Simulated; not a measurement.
# Charge state 0 of V_Al in AlN (F-43m), part 2 of 2

One charge state (0) of a vacancy in AlN (F-43m), run in a cell of 54 host atoms with 1 Al taken out.

Plane-wave PAW DFT, r2SCAN; relaxation and single points of a defect supercell.

So far: The starting structure; Relaxing the atoms, r2SCAN.

## (3) Single point

Level of this step: plane-wave PAW DFT, r2SCAN; single point of a neutral defect supercell on the structure relaxed with r2SCAN; PAW set soft_1.

Defect states can disperse in a cell of this size, so the energy is taken again at a 2×2×2 shifted mesh, on the relaxed structure. This run also reports how far each state near the gap is spread, and the spin density at the nuclei.

The sampling is now a 2×2×2 shifted mesh.

q0_M1.point/input.yaml reads:

```yaml
crystal:
  checkpoint: "../q0_M1.relax.run"
  host: checkpoint
basis:
  ecutwfc: 500
  xc_grid: 2
hamiltonian:
  xc: r2scan
  pseudopotentials: { kind: paw, paw: { folder: soft_1 } }
kpoints:
  mp_grid: { grid: [2, 2, 2], shift: [0.5, 0.5, 0.5] }
magnetization:
  spin_polarized: true
  initial_magnetization: 1
  spin_locking: { lock_magnetization: hard }
scf:
  occupations: { method: fermi_dirac, width: 0.01 }
  max_iter: 60
output:
  forces: true
  eigenvalues: true
  charged_corrections:
    epsilon: 4.64
    static_epsilon: 8.51
    defect_position: [0.333333, 0.666667, 0.666667]
  eigenstates: { localisation: true }
  populations: true
  efg: {}
checkpoint:
  read: "../q0_M1.relax.run"
  write: "../q0_M1.point.run"
  compress: false
  write_wavefunctions: false
  write_every: 100000
```

On the command line:

```console
$ dft run input.yaml --threads 8 --pin off --max-ram 15073MiB --backend cpu --events-out ev --progress --plain --runs-dir out
```

Numbers of over 12 decimals in the logs are rounded to 6 here.

What it wrote:

```text
[...]
crystal.checkpoint: the structure is that of <dir>, a `relax` run, at its step 7: its result, under r2scan at a charge of 0 e; 53 atoms read, 0 with a starting moment; crystal.structure_sha256 for this input is
[...]
Crystal: 53 atoms, lattice volume = 513.928 Å³
Basis set: ecut = 500 eV, 13107 PW (Γ), exchange–correlation on 144×144×144 points (8 copies of the dense FFT grid, shifted against one another)
Bands: 160, of which v1, the nominal top of the filled ones, is band 107 counted from 1 (106 counted from 0)
Symmetry: 1 space group operations
[...]
k-points: 4 of 8 (time reversal used)
[...]
Stability of the state it starts from, as read at its close in the collinear treatment: not read, because the mixer in use, unlike msr1, does not test its closes by its own steps (another_mixer); its run was given moments
Starting moments: Σ|m| = 1 μB on 53 of 53 sites; this step starts from the density that it was given
[...]
SCF iter  11: F=-24514.377393 eV  HF=-24514.377393 eV  |F-HF|=1.63e-8  |Δ(HF+E_count)|=   6.57e-8  Δρ=2.47e-6 (↑1.66e-6 ↓2.47e-6)  dr2=6.02e-8  dr2_τ=7.94e-10  dr2_m=3.64e-9  M=1.000 μB ∫|m|=3.019 μB  ethr=4.69e-11  ⟨swp⟩=16.0  Hψ=7810  notcnv=0
SCF 1 converged in 11 iterations: F = -24514.377393 eV  dr2 = 6.02e-8
[...]
this state was not tested for a lower state beside it, because the mixer in use, unlike msr1, does not test its closes by its own steps (another_mixer; see scf.mixing.algorithm and scf.lower_state_search)
SCF converged after 11 iterations
Magnetization: 1.0000 μB (107.0000 up, 106.0000 down)
Absolute magnetization: 3.0258 μB (∫|ρ↑−ρ↓|, with the PAW one-centre terms)
[...]
Per-site moments (μB) at R_I (Å): [(3.26257901728306e-5, 0.755992), (0.000175102, 0.756154), (2.5043814657173542e-5, 0.755837), [... 50 left out ...]
Free energy (F): -24514.377393 eV
[...]
Internal energy: -24514.377393 eV  (E = F + TS)
E sigma→0 (E₀):  -24514.377393 eV
Fermi energy:    8.283228 (↑ 8.106561, ↓ 8.283228) eV
[...]
--- Forces (eV/Å), atoms counted from 1 ---
  atom   1  Al     0.03097139     0.04994876     0.04223112
  atom   2  N     -0.04341907    -0.04647247    -0.04273656
  [... 2 atoms left out ...]
  atom   5  Al     0.06764031     0.04281893     0.05333494
  [... 7 atoms left out ...]
  atom  13  Al     0.16356031    -0.04799461    -0.03385860
  [... 3 atoms left out ...]
  atom  17  Al    -0.00353159     0.02294088     0.04020016
  atom  18  N     -0.12324384    -0.01521242     0.08525708
  [... 2 atoms left out ...]
  atom  21  Al     0.05427606     0.04271283     0.06848495
  [... 8 atoms left out ...]
  atom  30  N      0.00963767    -0.05334786     0.00997818
  [... 2 atoms left out ...]
  atom  33  Al     0.03861313     0.02292457    -0.00515912
  atom  34  N      0.08462208    -0.01500057    -0.12246303
  atom  35  N     -0.13885560    -0.16336191    -0.13840456
  [... 14 atoms left out ...]
  atom  50  Al    -0.03389141    -0.04642616     0.16438390
  [... 3 atoms left out ...]
  max |Σ_I F_I| component: 1.46e-2 eV/Å
--- PAW observables at the nuclei: V_zz in 10²¹ V/m², potentials from the cell's mean, atoms counted from 1 ---
  [... 8 lines on atoms farther from the defect left out ...]
  atom   5  Al V_zz =    +0.952832   η = 0.8589   by run symmetry: allowed
            electrostatic potential = -1232.475375 V   contact ρ = 10108.672488 e/Å³   contact ρ_s (e/Å³): all electrons -0.147516, valence -0.140981
  [... 14 lines on atoms farther from the defect left out ...]
  atom  13  Al V_zz =    +0.839639   η = 0.6670   by run symmetry: allowed
[...]
atom  17  Al V_zz =    +0.778116   η = 0.5951   by run symmetry: allowed
[...]
atom  18  N  V_zz =    +7.685494   η = 0.0056   by run symmetry: allowed
[...]
atom  21  Al V_zz =    +0.953471   η = 0.8693   by run symmetry: allowed
[...]
atom  30  N  V_zz =   +10.737684   η = 0.0024   by run symmetry: allowed
[...]
atom  33  Al V_zz =    +0.779486   η = 0.6091   by run symmetry: allowed
[...]
atom  34  N  V_zz =    +7.651198   η = 0.0056   by run symmetry: allowed
[...]
atom  35  N  V_zz =    +8.057971   η = 0.0152   by run symmetry: allowed
[...]
atom  50  Al V_zz =    +0.840880   η = 0.6798   by run symmetry: allowed
[...]
--- Band table (eV; the first three rows and the last of 8) ---
[...]
[... further k-points left out ...]
--- Löwdin populations: 53 sites ---
  site symbol       q [e]    m [muB]
     0     Al      1.8450     0.0003
     1      N      6.0831     0.0002
  [... 2 atoms left out ...]
     4     Al      1.8529    -0.0171
  [... 7 atoms left out ...]
    12     Al      1.8532    -0.0116
  [... 3 atoms left out ...]
    16     Al      1.8533    -0.0129
    17      N      5.8502     0.5881
  [... 2 atoms left out ...]
    20     Al      1.8530    -0.0171
  [... 8 atoms left out ...]
    29      N      5.7385    -0.8341
  [... 2 atoms left out ...]
    32     Al      1.8534    -0.0128
    33      N      5.8514     0.5851
    34      N      5.8360     0.6272
  [... 14 atoms left out ...]
    49     Al      1.8533    -0.0116
  [... 3 atoms left out ...]
  spilling = 0.008197 (of n_electrons = 213.000000)
```

It took 1.7 min on 8 threads of Arm Neoverse N1, shared host; peak memory 4.1 GiB; 12 min of CPU time.

Under r2SCAN at a 2×2×2 shifted mesh the largest force component on this structure is 0.16 eV/Å, so it isn't at rest in these settings.

From eigenstates.tsv, first k-point; energies on the run's zero. The participation number counts the atoms that a state is spread over, of 53; bands count from 0.

```csv
spin,band,energy (eV),occupation,participation,largest share on,share
down,100,6.942,1.00,28.2,N24,0.06
down,101,7.024,1.00,25.2,N35,0.10
down,102,7.034,1.00,27.4,N35,0.08
down,103,7.189,1.00,27.9,N35,0.07
down,104,7.190,1.00,31.6,N37,0.04
down,105,7.865,1.00,8.0,N34,0.19
down,106,8.968,0.00,3.4,N35,0.52
down,107,9.147,0.00,3.7,N18,0.37
down,108,12.740,0.00,48.0,Al9,0.03
down,109,12.791,0.00,48.2,Al15,0.03
down,110,12.792,0.00,47.9,Al9,0.03
up,101,6.957,1.00,26.6,N4,0.07
up,102,6.960,1.00,27.6,N35,0.08
up,103,7.101,1.00,8.6,N35,0.30
up,104,7.108,1.00,27.9,N37,0.06
up,105,7.175,1.00,31.6,N35,0.06
up,106,7.399,1.00,8.2,N34,0.22
up,107,9.080,0.00,2.3,N30,0.65
up,108,12.711,0.00,48.0,Al9,0.03
up,109,12.781,0.00,47.8,Al9,0.03
up,110,12.794,0.00,48.1,Al15,0.03
up,111,13.538,0.00,50.6,Al29,0.03
```

Under r2SCAN at the first k-point of a 2×2×2 shifted mesh, the highest filled state is spin down, spread over 8 of 53 atoms, and the lowest empty one, 1.10 eV above it, is spin down, spread over 3 of 53 atoms.

Valence electrons by atom (Löwdin), nearest atoms first, with the excess over far atoms of the same element, which can also hold differences between inequivalent host sites (the log counts sites from 0):

```csv
atom,distance from the centre (Å),electrons,excess
N18,1.92,5.850,-0.225
N34,1.92,5.851,-0.223
N35,1.96,5.836,-0.239
N30,2.03,5.738,-0.336
Al5,2.98,1.853,0.005
Al13,2.98,1.853,0.005
Al21,2.98,1.853,0.005
Al17,2.98,1.853,0.005
```

The largest moments in the atoms' spheres: N30 -0.54, N35 0.41, N18 0.39, N34 0.39, N32 0.05, N53 0.05 μB.

From the caveats of place-levels on the r2SCAN run of this state at a 2×2×2 shifted mesh, each cut to its opening words:

- charge 0 (1 μB): flagged: stability check not made

## (4) Results

- charge: 0
- total moment: 1.00 μB, locked in the input
- energy over the lowest state of this charge, uncorrected: 0.15 eV
- energy gained in the first finished relaxation of this state as set up: 2.24 eV, from the randomly displaced start
- largest displacement from the ideal sites: 0.19 Å
- atoms nearest to the centre: N 1.92, N 1.92, N 1.96, N 2.03, Al 2.98, Al 2.98, Al 2.98, Al 2.98, Al 2.99, Al 2.99, Al 2.99, Al 3.00, Al 3.00, Al 3.02 Å
- highest filled state at the first k-point: spin down, spread over 8 of 53 atoms
- lowest empty state at the first k-point: 1.10 eV above it, spin down, spread over 3 of 53 atoms
- largest moment in an atom's sphere: -0.54 μB on N30

With three holes on this vacancy, spin 3/2 (3 μB) is the likely ground state, so this state at a lower moment may be an excited one. place-levels (r2SCAN) holds charge 0 at 3 μB (lowest) and 1 μB (0.15 eV over the lowest), and puts (+1/0) at 0.25 eV and (0/−1) at 1.68 eV above the valence top, with a gap of 3.99 eV. At charge 0 the cell relaxes by 2.24 eV from its start (a figure that depends in part on that start) in its first finished relaxation; after the last one (r2SCAN) atoms stand up to 0.19 Å from the ideal sites; at the first k-point the highest filled state is spread over 8 of 53 atoms and the lowest empty one lies 1.10 eV above it. Another run of this charge, with another spin or start, lies 0.15 eV lower under r2SCAN at a 2×2×2 shifted mesh, a margin that sampling or further relaxation can turn. The energy fell by 2.243 eV from the randomly displaced start; against the sites as typed, N30 ends farthest off, by 0.19 Å, once the mean shift is taken out. What this leaves open: the images are only 9.0 Å apart; r2SCAN makes the gap too small and tends to spread out bound carriers; force components of up to 0.16 eV/Å remain in a run at the final settings.

[Logs are printed without paths, hosts, clocks, repeated set-up lines and the standing remarks that a program may print on its own settings, such as how far it seeks lower states.]

[Hosts, paths, dates, database ids (printed as entryN), source tags and the programs' standing remarks are cut or masked in the printed files.]

[A defect's name tells the site on which it was built; relaxed atoms can leave that site.]

[For some hosts the program warned that the k-mesh of the response run may be too coarse for force constants and the static dielectric constant; such warnings are not shown here.]
